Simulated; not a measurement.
## How many bands does the GW gap of CrPbO4 (Crocoite) need?

Wanted: a G0W0 gap for CrPbO4 (Crocoite) that is converged in bands and cutoff, or an estimate of the limit.

Method: G0W0 on LDA, plane waves, PAW.

### Step 1. The starting structure

It takes space group P2_1/c (No. 14, monoclinic). The conventional cell has a = 6.790 Å, b = 7.430 Å, c = 8.718 Å, α = 90.00°, β = 127.10°, γ = 90.00°. Nearest to Cr lie 4 O at 1.63 to 1.66 Å. Pb has 6 O at 2.46 to 2.73 Å nearest. O has 1 Cr at 1.66 Å and 2 Pb at 2.46 to 2.54 Å nearest. Nearest to O lie 1 Cr at 1.64 Å and 1 Pb at 2.47 Å. O has 1 Cr at 1.64 Å and 1 Pb at 2.53 Å nearest. Nearest to O lie 1 Cr at 1.63 Å and 2 Pb at 2.56 to 2.73 Å. Farther neighbours and most contacts between anions are not listed.

Geometry: measured cell, ions relaxed with LDA. The runs that relaxed it are not among those shown. Spin-orbit coupling is left out unless a step names it. The default PAW set here is soft_2. Its files were made with PBE.

### Step 2. 151 empty bands, screening to 33 eV

G0W0 replaces the xc potential by the self-energy, built once from these orbitals. Only a window of levels is corrected, while the sums run over the empty bands that the input names.

The input, input.yaml:

```yaml
crystal:
  lattice:
    - [6.79, 0.0, 0.0]
    - [0.0, 7.43, 0.0]
    - [-5.2586571924, 0.0, 6.9533725059]
  atoms:
    - { symbol: Cr, position: [0.6827455781, 0.1648256637, 0.7987421291] }
    - { symbol: Cr, position: [0.3172544219, 0.6648256637, 0.7012578709] }
    - { symbol: Cr, position: [0.3172544219, 0.8351743363, 0.2012578709] }
    - { symbol: Cr, position: [0.6827455781, 0.3351743363, 0.2987421291] }
    - { symbol: Pb, position: [0.1871410961, 0.1341125341, 0.7842370291] }
    - { symbol: Pb, position: [0.8128589039, 0.6341125341, 0.7157629709] }
    - { symbol: Pb, position: [0.8128589039, 0.8658874659, 0.2157629709] }
    - { symbol: Pb, position: [0.1871410961, 0.3658874659, 0.2842370291] }
    - { symbol: O, position: [0.6494316439, 0.0945511798, 0.9623487129] }
    - { symbol: O, position: [0.3505683561, 0.5945511798, 0.5376512871] }
    - { symbol: O, position: [0.3505683561, 0.9054488202, 0.0376512871] }
    - { symbol: O, position: [0.6494316439, 0.4054488202, 0.4623487129] }
    - { symbol: O, position: [0.8549356126, 0.3467126587, 0.8754310506] }
    - { symbol: O, position: [0.1450643874, 0.8467126587, 0.6245689494] }
    - { symbol: O, position: [0.1450643874, 0.6532873413, 0.1245689494] }
    - { symbol: O, position: [0.8549356126, 0.1532873413, 0.3754310506] }
    - { symbol: O, position: [0.1828208078, 0.5129152685, 0.7454805302] }
    - { symbol: O, position: [0.8171791922, 1.0129152685, 0.7545194698] }
    - { symbol: O, position: [0.8171791922, 0.4870847315, 0.2545194698] }
    - { symbol: O, position: [0.1828208078, -0.0129152685, 0.2454805302] }
    - { symbol: O, position: [0.4038137271, 0.2105375638, 0.6106746281] }
    - { symbol: O, position: [0.5961862729, 0.7105375638, 0.8893253719] }
    - { symbol: O, position: [0.5961862729, 0.7894624362, 0.3893253719] }
    - { symbol: O, position: [0.4038137271, 0.2894624362, 0.1106746281] }
kpoints:
  mp_grid: { grid: [2, 2, 2] }
hamiltonian:
  xc: lda
scf:
  occupations: { method: fixed }
gw:
  n_empty_bands: 151
  ecut_chi: 33
  qp_bands: [v4, c4]
  qp_kpoints: band_edges
  screening: { model: contour_deformation }
```

On the command line:

```
$ dft run input.yaml --threads 24 --pin off --max-ram 82944MiB --backend cuda --events-out ev --progress --plain --runs-dir out --devices 1 --max-vram 78GiB
```

Numbers of over 12 decimals in the logs are rounded to 6 here.

Output:

```text
GPUs: using 1 of 1 available (devices: 1).
Engine: dft, aarch64-unknown-linux-gnu
Pseudopotentials: kind: paw
Pseudopotential: Cr, paw, valence charge 14, recommended cutoff 420 eV (normal), Cr.paw
Pseudopotential: Pb, paw, valence charge 14, recommended cutoff 420 eV (normal), Pb.paw
Pseudopotential: O, paw, valence charge 6, recommended cutoff 420 eV (normal), O.paw
Functional definition: SPW92
  exchange = slater_x
  correlation = pw_c
[...]
Crystal: 24 atoms, lattice volume = 350.796 Å³
Basis set: ecut = 420 eV, 6843 PW (Γ)
Bands: 128, of which v1, the nominal top of the filled ones, is band 104 counted from 1 (103 counted from 0)
Symmetry: 4 space group operations
Space group: P21/c (ITA 14), of the structure as read, at distance tolerance 7.1e-5 Å
k-points: 8
Non-local potential: Cr, projectors of the file, l = 0: 3, l = 1: 2, l = 2: 3, l = 3: 1
Non-local potential: Pb, projectors of the file, l = 0: 2, l = 1: 2, l = 2: 2, l = 3: 2
Non-local potential: O, projectors of the file, l = 0: 2, l = 1: 2, l = 2: 1
PAW form: soft (Blöchl's): semilocal exchange-correlation on the pseudo side does not see the compensation charge
PAW frozen core: Cr, regenerated for the run's functional, and the local potential with it (the file was generated under x = pbe(κ = 0.804, μ = 0.219515), c = pbe(β = 0.066725))
PAW frozen core: Pb, regenerated for the run's functional, and the local potential with it (the file was generated under x = pbe(κ = 0.804, μ = 0.219515), c = pbe(β = 0.066725))
PAW frozen core: O, regenerated for the run's functional, and the local potential with it (the file was generated under x = pbe(κ = 0.804, μ = 0.219515), c = pbe(β = 0.066725))
PAW one-centre angular grid: Cr, 590 points (default); XC on 64 Gauss nodes
PAW one-centre angular grid: Pb, 590 points (default); XC on 64 Gauss nodes
PAW one-centre angular grid: O, 110 points (default); XC on 64 Gauss nodes
Initial density: superposition of atomic densities (neutral atoms: chi_scale 0, normalization atom), corrected by the library's trained network
Initial wavefunctions: pseudopotential atomic-orbital guess
[...]
Functional: x = slater, c = lda
SCF iter   1: F=—  HF=-68584.890297 eV  |F-HF|=—  |Δ(HF+E_count)|=         —  Δρ=1.95e-2  dr2=1.33e0  ethr=1.77e-3  ⟨swp⟩=5.0  Hψ=3590  notcnv=0  defer=167
preconditioner: auto → Resta (q_TF=auto, 2.501 Å⁻¹)  ε∞=5.9  [insulator: Δε(μ)=1.662 eV  Ē_g=11.895 eV  n_scr=90 (ndim 8)  ℏωp=26.3 eV  f_vac=0.081  ε∞_Penn≈5.9]
SCF iter   2: F=—  HF=-68584.942695 eV  |F-HF|=—  |Δ(HF+E_count)|=   5.24e-2  Δρ=2.66e-2  dr2=2.58e0  ethr=6.39e-4  ⟨swp⟩=2.0  Hψ=1601  notcnv=0  defer=131
SCF iter   3: F=—  HF=-68584.675790 eV  |F-HF|=—  |Δ(HF+E_count)|=   2.67e-1  Δρ=5.04e-3  dr2=7.38e-2  ethr=6.39e-4  ⟨swp⟩=2.0  Hψ=1355  notcnv=0  defer=130
SCF iter   4: F=—  HF=-68584.659543 eV  |F-HF|=—  |Δ(HF+E_count)|=   1.62e-2  Δρ=1.39e-3  dr2=4.76e-3  ethr=3.55e-5  ⟨swp⟩=2.0  Hψ=1299  notcnv=0  defer=172
SCF iter   5: F=—  HF=-68584.659103 eV  |F-HF|=—  |Δ(HF+E_count)|=   4.39e-4  Δρ=9.99e-4  dr2=3.52e-3  ethr=2.29e-6  ⟨swp⟩=2.0  Hψ=1579  notcnv=0  defer=176
SCF iter   6: F=—  HF=-68584.658605 eV  |F-HF|=—  |Δ(HF+E_count)|=   4.98e-4  Δρ=2.24e-4  dr2=1.62e-4  ethr=1.69e-6  ⟨swp⟩=2.0  Hψ=1275  notcnv=0  defer=159
[...]
SCF iter  10: F=—  HF=-68584.658620 eV  |F-HF|=—  |Δ(HF+E_count)|=   3.55e-7  Δρ=1.15e-5  dr2=6.18e-7  ethr=1.38e-9  ⟨swp⟩=2.0  Hψ=1312  notcnv=0  defer=128
SCF iter  11: F=—  HF=-68584.658620 eV  |F-HF|=—  |Δ(HF+E_count)|=   1.04e-7  Δρ=1.46e-5  dr2=7.58e-7  ethr=2.97e-10  ⟨swp⟩=2.0  Hψ=1528  notcnv=0  defer=128
SCF iter  12: F=-68584.658620 eV  HF=-68584.658620 eV  |F-HF|=1.14e-8  |Δ(HF+E_count)|=   9.85e-8  Δρ=2.81e-6  dr2=3.42e-8  ethr=4.81e-11  ⟨swp⟩=7.8  Hψ=4155  notcnv=0
SCF 1 converged in 12 iterations: F = -68584.658620 eV  dr2 = 3.42e-8
  greatest PAW one-centre occupation: 1.001 electrons in one spin orbital (limit 2), on the Cr atom at site 3 (counted from 0), in its partial waves of l = 0
[...]
NSCF: frozen V_eff on 8 k-points
[...]
SCF converged after 12 iterations
[...]
1   101      4.8091   -25.0281     4.4043   -20.6506  0.7155     4.8359     4.8359  root
     1   102      4.8091   -25.0281     4.4043   -20.6506  0.7155     4.8359     4.8359  root
     1   103      4.9616   -25.0849     4.3383   -20.7834  0.7178     4.9984     4.9984  root
     1   104      4.9616   -25.0849     4.3383   -20.7834  0.7178     4.9984     4.9984  root
     1   105      7.9401   -18.7589    -4.5982   -25.6465  0.7158    10.3551    10.2296  root ?
     1   106      7.9401   -18.7589    -4.5982   -25.6465  0.7158    10.3551    10.2296  root ?
     1   107      8.1604   -19.0858    -4.5810   -25.9190  0.7106    10.5502    10.4126  root ?
     1   108      8.1604   -19.0858    -4.5810   -25.9190  0.7106    10.5502    10.4126  root ?
     2   101      4.9017   -25.3964     4.6289   -20.7307  0.7128     4.8649     4.8649  root
     2   102      4.9017   -25.3964     4.6289   -20.7307  0.7128     4.8649     4.8649  root
     2   103      5.1113   -24.1985     3.4626   -21.0054  0.7362     5.3794     5.3808  root
     2   104      5.1113   -24.1985     3.4626   -21.0054  0.7362     5.3794     5.3808  root
     2   105      7.9501   -18.7470    -4.4462   -25.4501  0.7173    10.3263    10.2068  root ?
     2   106      7.9501   -18.7470    -4.4462   -25.4501  0.7173    10.3263    10.2068  root ?
     2   107      8.0233   -18.8308    -4.5540   -25.6557  0.7162    10.4174    10.2943  root ?
     2   108      8.0233   -18.8308    -4.5540   -25.6557  0.7162    10.4174    10.2943  root ?
     3   101      4.9045   -24.5524     4.1009   -20.5170  0.7229     4.9699     4.9701  root
     3   102      4.9045   -24.5524     4.1009   -20.5170  0.7229     4.9699     4.9701  root
     3   103      4.9421   -25.3187     4.5237   -20.7871  0.7154     4.9342     4.9342  root
     3   104      4.9421   -25.3187     4.5237   -20.7871  0.7154     4.9342     4.9342  root
     3   105      7.9847   -18.8056    -4.5837   -25.6640  0.7147    10.3847    10.2594  root ?
     3   106      7.9847   -18.8056    -4.5837   -25.6640  0.7147    10.3847    10.2594  root ?
     3   107      8.0770   -18.9534    -4.5849   -25.8027  0.7136    10.4737    10.3413  root ?
     3   108      8.0770   -18.9534    -4.5849   -25.8027  0.7136    10.4737    10.3413  root ?
     4   101      4.8201   -25.4225     4.6667   -20.7267  0.7130     4.7910     4.7911  root
     4   102      4.9338   -24.5153     3.8876   -20.7587  0.7297     5.0644     5.0648  root
     4   103      5.3130   -25.1237     4.1345   -21.0750  0.7257     5.3986     5.3988  root
     4   104      5.4718   -23.6283     3.1774   -20.7308  0.7517     5.7504     5.7518  root
     4   105      7.3084   -17.8693    -4.4452   -24.6710  0.7327     9.7581     9.6649  root
     4   106      7.7816   -17.9998    -4.6396   -24.9599  0.7238    10.2239    10.1021  root ?
     4   107      7.8243   -18.0031    -4.6216   -24.9380  0.7241    10.2594    10.1376  root ?
     4   108      7.8280   -18.4819    -4.6243   -25.4251  0.7195    10.2682    10.1469  root ?
     5   101      4.9801   -25.3011     4.5306   -20.7465  0.7154     4.9561     4.9562  root
     5   102      4.9801   -25.3011     4.5306   -20.7465  0.7154     4.9561     4.9562  root
     5   103      5.5140   -23.8824     3.2195   -20.9734  0.7472     5.8227     5.8245  root
     5   104      5.5140   -23.8824     3.2195   -20.9734  0.7472     5.8227     5.8245  root
     5   105      7.5798   -18.1624    -4.4792   -24.9774  0.7272    10.0147     9.9156  root
     5   106      7.5798   -18.1624    -4.4792   -24.9774  0.7272    10.0147     9.9156  root
     5   107      7.8963   -18.1425    -4.6172   -25.0527  0.7218    10.3130    10.1894  root ?
     5   108      7.8963   -18.1425    -4.6172   -25.0527  0.7218    10.3130    10.1894  root ?
     6   101      5.0328   -25.0306     4.2604   -20.8214  0.7204     5.0839     5.0839  root
     6   102      5.0328   -25.0306     4.2604   -20.8214  0.7204     5.0839     5.0839  root
     6   103      5.2775   -24.3415     3.5751   -20.9754  0.7397     5.4856     5.4865  root
     6   104      5.2775   -24.3415     3.5751   -20.9754  0.7397     5.4856     5.4865  root
     6   105      7.5835   -18.2046    -4.5396   -25.0928  0.7261    10.0363     9.9321  root ?
     6   106      7.5835   -18.2046    -4.5396   -25.0928  0.7261    10.0363     9.9321  root ?
     6   107      7.8966   -18.2937    -4.6131   -25.2126  0.7206    10.3289    10.2023  root ?
     6   108      7.8966   -18.2937    -4.6131   -25.2126  0.7206    10.3289    10.2023  root ?
     7   101      4.8554   -24.9917     4.2739   -20.7614  0.7194     4.8989     4.8990  root
     7   102      4.8554   -24.9917     4.2739   -20.7614  0.7194     4.8989     4.8990  root
     7   103      5.4068   -23.8447     3.3153   -20.8023  0.7444     5.6783     5.6797  root
     7   104      5.4068   -23.8447     3.3153   -20.8023  0.7444     5.6783     5.6797  root
     7   105      7.7146   -18.3605    -4.5589   -25.2418  0.7231    10.1568    10.0370  root ?
     7   106      7.7146   -18.3605    -4.5589   -25.2418  0.7231    10.1568    10.0370  root ?
     7   107      7.7648   -18.3111    -4.4960   -25.1081  0.7232    10.1825    10.0659  root ?
     7   108      7.7648   -18.3111    -4.4960   -25.1081  0.7232    10.1825    10.0659  root ?
```

Run time: 4.2 s. Hardware: 1 × NVIDIA GB200 (shared by 2 runs) with 24 threads of Arm Neoverse V2, shared host; peak memory 1.7 GiB; 11 s of CPU time.

Numbers from this step:

* bands summed: 255
* RPA ε∞ on this mesh (eigenvalues): 4.657, 4.998, 6.729
* plane waves in the screening matrix: 155
* q-points in the mesh: 8
* G0W0 gap on the mesh: 3.840 eV
* k of the valence top: -0.5, 0, -0.5
* k of the conduction bottom: -0.5, 0, 0
* starting gap on the mesh: 1.794 eV
* Z at the valence top: 0.7472
* Z at the conduction bottom: 0.7327
* least direct G0W0 gap on the computed points: 3.913 eV

The gap on the mesh goes from 1.79 eV to 3.84 eV, a correction of +2.05 eV. Between the two edge states, bare exchange in place of the xc potential would open the gap by 9.71 eV, and correlation takes back 7.66 eV.

### Step 3. 427 empty bands, screening to 66 eV

Another rung: the empty bands reach about as high as the screening cutoff, so the two stay in balance.

input.yaml: that of step 2 with these lines changed.

```diff
@@ -37,4 +37,4 @@
 gw:
-  n_empty_bands: 151
-  ecut_chi: 33
+  n_empty_bands: 427
+  ecut_chi: 66
   qp_bands: [v4, c4]
```

Output:

```text
GPUs: using 1 of 1 available (devices: 1).
[...]
Crystal: 24 atoms, lattice volume = 350.796 Å³
Basis set: ecut = 420 eV, 6843 PW (Γ)
Bands: 128, of which v1, the nominal top of the filled ones, is band 104 counted from 1 (103 counted from 0)
Symmetry: 4 space group operations
[...]
k-points: 8
[...]
SCF iter   1: F=—  HF=-68584.890297 eV  |F-HF|=—  |Δ(HF+E_count)|=         —  Δρ=1.95e-2  dr2=1.33e0  ethr=1.77e-3  ⟨swp⟩=5.0  Hψ=3590  notcnv=0  defer=167
[...]
SCF iter   6: F=—  HF=-68584.658605 eV  |F-HF|=—  |Δ(HF+E_count)|=   4.98e-4  Δρ=2.24e-4  dr2=1.62e-4  ethr=1.69e-6  ⟨swp⟩=2.0  Hψ=1275  notcnv=0  defer=159
[...]
SCF iter  10: F=—  HF=-68584.658620 eV  |F-HF|=—  |Δ(HF+E_count)|=   3.55e-7  Δρ=1.15e-5  dr2=6.18e-7  ethr=1.38e-9  ⟨swp⟩=2.0  Hψ=1312  notcnv=0  defer=128
[...]
SCF iter  12: F=-68584.658620 eV  HF=-68584.658620 eV  |F-HF|=1.14e-8  |Δ(HF+E_count)|=   9.85e-8  Δρ=2.81e-6  dr2=3.42e-8  ethr=4.81e-11  ⟨swp⟩=7.8  Hψ=4155  notcnv=0
SCF 1 converged in 12 iterations: F = -68584.658620 eV  dr2 = 3.42e-8
[...]
NSCF: frozen V_eff on 8 k-points
[...]
SCF converged after 12 iterations
[...]
1   101      4.8091   -25.0281     4.3747   -20.6506  0.7057     4.8063     4.8063  root
     1   102      4.8091   -25.0281     4.3747   -20.6506  0.7057     4.8063     4.8063  root
     1   103      4.9616   -25.0849     4.3045   -20.7834  0.7078     4.9647     4.9647  root
     1   104      4.9616   -25.0849     4.3045   -20.7834  0.7078     4.9647     4.9647  root
     1   105      7.9401   -18.7589    -4.9457   -25.6465  0.7056     9.9770     9.8820  root ?
     1   106      7.9401   -18.7589    -4.9457   -25.6465  0.7056     9.9770     9.8820  root ?
     1   107      8.1604   -19.0858    -4.9018   -25.9190  0.7000    10.1919    10.0918  root ?
     1   108      8.1604   -19.0858    -4.9018   -25.9190  0.7000    10.1919    10.0918  root ?
     2   101      4.9017   -25.3964     4.6318   -20.7307  0.7026     4.8678     4.8678  root
     2   102      4.9017   -25.3964     4.6318   -20.7307  0.7026     4.8678     4.8678  root
     2   103      5.1113   -24.1985     3.3267   -21.0054  0.7267     5.2446     5.2449  root
     2   104      5.1113   -24.1985     3.3267   -21.0054  0.7267     5.2446     5.2449  root
     2   105      7.9501   -18.7470    -4.9224   -25.4501  0.7071     9.9576     9.7307  root ?
     2   106      7.9501   -18.7470    -4.9224   -25.4501  0.7071     9.9576     9.7307  root ?
     2   107      8.0233   -18.8308    -4.8928   -25.6557  0.7061    10.0481     9.9554  root ?
     2   108      8.0233   -18.8308    -4.8928   -25.6557  0.7061    10.0481     9.9554  root ?
[...]
7   101      4.8554   -24.9917     4.2339   -20.7614  0.7096     4.8590     4.8590  root
     7   102      4.8554   -24.9917     4.2339   -20.7614  0.7096     4.8590     4.8590  root
     7   103      5.4068   -23.8447     3.1622   -20.8023  0.7348     5.5264     5.5266  root
     7   104      5.4068   -23.8447     3.1622   -20.8023  0.7348     5.5264     5.5266  root
     7   105      7.7146   -18.3605    -4.9516   -25.2418  0.7132     9.7303     9.6444  root ?
     7   106      7.7146   -18.3605    -4.9516   -25.2418  0.7132     9.7303     9.6444  root ?
     7   107      7.7648   -18.3111    -4.8881   -25.1081  0.7132     9.7673     9.6737  root ?
     7   108      7.7648   -18.3111    -4.8881   -25.1081  0.7132     9.7673     9.6737  root ?
```

Elapsed: 7.2 s, on 1 × NVIDIA GB200 (shared by 2 runs) with 24 threads; peak memory 2.3 GiB.

Numbers from this step:

```yaml
bands_summed: 531
rpa_eps_infinity_on_this_mesh_eigenvalues: 4.651, 4.981, 6.693
plane_waves_in_the_screening_matrix: 431
q_points_in_the_mesh: 8
g0w0_gap_on_the_mesh: 3.560 eV
k_of_the_valence_top: -0.5, 0, -0.5
k_of_the_conduction_bottom: -0.5, 0, 0
starting_gap_on_the_mesh: 1.794 eV
z_at_the_valence_top: 0.7376
z_at_the_conduction_bottom: 0.7236
least_direct_g0w0_gap_on_the_computed_points: 3.638 eV
```

Against the run with 2×2×2 mesh, 151 empty bands, screening to 33 eV, the gap moves by −0.28 eV.

### Step 4. 918 empty bands, screening to 110 eV

input.yaml: that of step 3 with these lines changed.

```diff
@@ -37,4 +37,4 @@
 gw:
-  n_empty_bands: 427
-  ecut_chi: 66
+  n_empty_bands: 918
+  ecut_chi: 110.0
   qp_bands: [v4, c4]
```

Output:

```text
GPUs: using 1 of 1 available (devices: 1).
[...]
Crystal: 24 atoms, lattice volume = 350.796 Å³
Basis set: ecut = 420 eV, 6843 PW (Γ)
Bands: 128, of which v1, the nominal top of the filled ones, is band 104 counted from 1 (103 counted from 0)
Symmetry: 4 space group operations
[...]
k-points: 8
[...]
7   103      5.4068   -23.8447     2.9307   -20.8023  0.7295     5.2948     5.2951  root
     7   104      5.4068   -23.8447     2.9307   -20.8023  0.7295     5.2948     5.2951  root
     7   105      7.7146   -18.3605    -5.2939   -25.2418  0.7076     9.4050     9.3021  root ?
     7   106      7.7146   -18.3605    -5.2939   -25.2418  0.7076     9.4050     9.3021  root ?
     7   107      7.7648   -18.3111    -5.2203   -25.1081  0.7077     9.4425     9.3415  root ?
     7   108      7.7648   -18.3111    -5.2203   -25.1081  0.7077     9.4425     9.3415  root ?
[key lines of the parts left out:]
SCF converged after 12 iterations
```

Wall time 16 s (1 × NVIDIA GB200 (shared by 2 runs) with 24 threads); peak memory 3.5 GiB; 50 s of CPU time.

This step gave:

* bands summed: 1022
* RPA ε∞ on this mesh (eigenvalues): 4.630, 4.956, 6.658
* plane waves in the screening matrix: 921
* G0W0 gap on the mesh: 3.471 eV
* k of the valence top: -0.5, 0, -0.5
* k of the conduction bottom: -0.5, 0, 0
* starting gap on the mesh: 1.794 eV
* least direct G0W0 gap on the computed points: 3.550 eV

Against the run with 2×2×2 mesh, 427 empty bands, screening to 66 eV, the gap moves by −0.09 eV.

[end of part 1 of 2]

[Paths, hosts, dates, memory and timing lines, banners, echoed tables and standing remarks are left out of the program output.]

[Logs are printed without paths, hosts, clocks, repeated set-up lines and the standing remarks that a program may print on its own settings, such as how far it seeks lower states.]

[Runs of the session that timed out or met a known fault of the program may be left out.]

[Cells called generated may have been cut or substituted from an entry of the Crystallography Open Database or the Materials Project.]

[Hosts, paths, dates, database ids (printed as entryN), source tags and the programs' standing remarks are cut or masked in the printed files.]
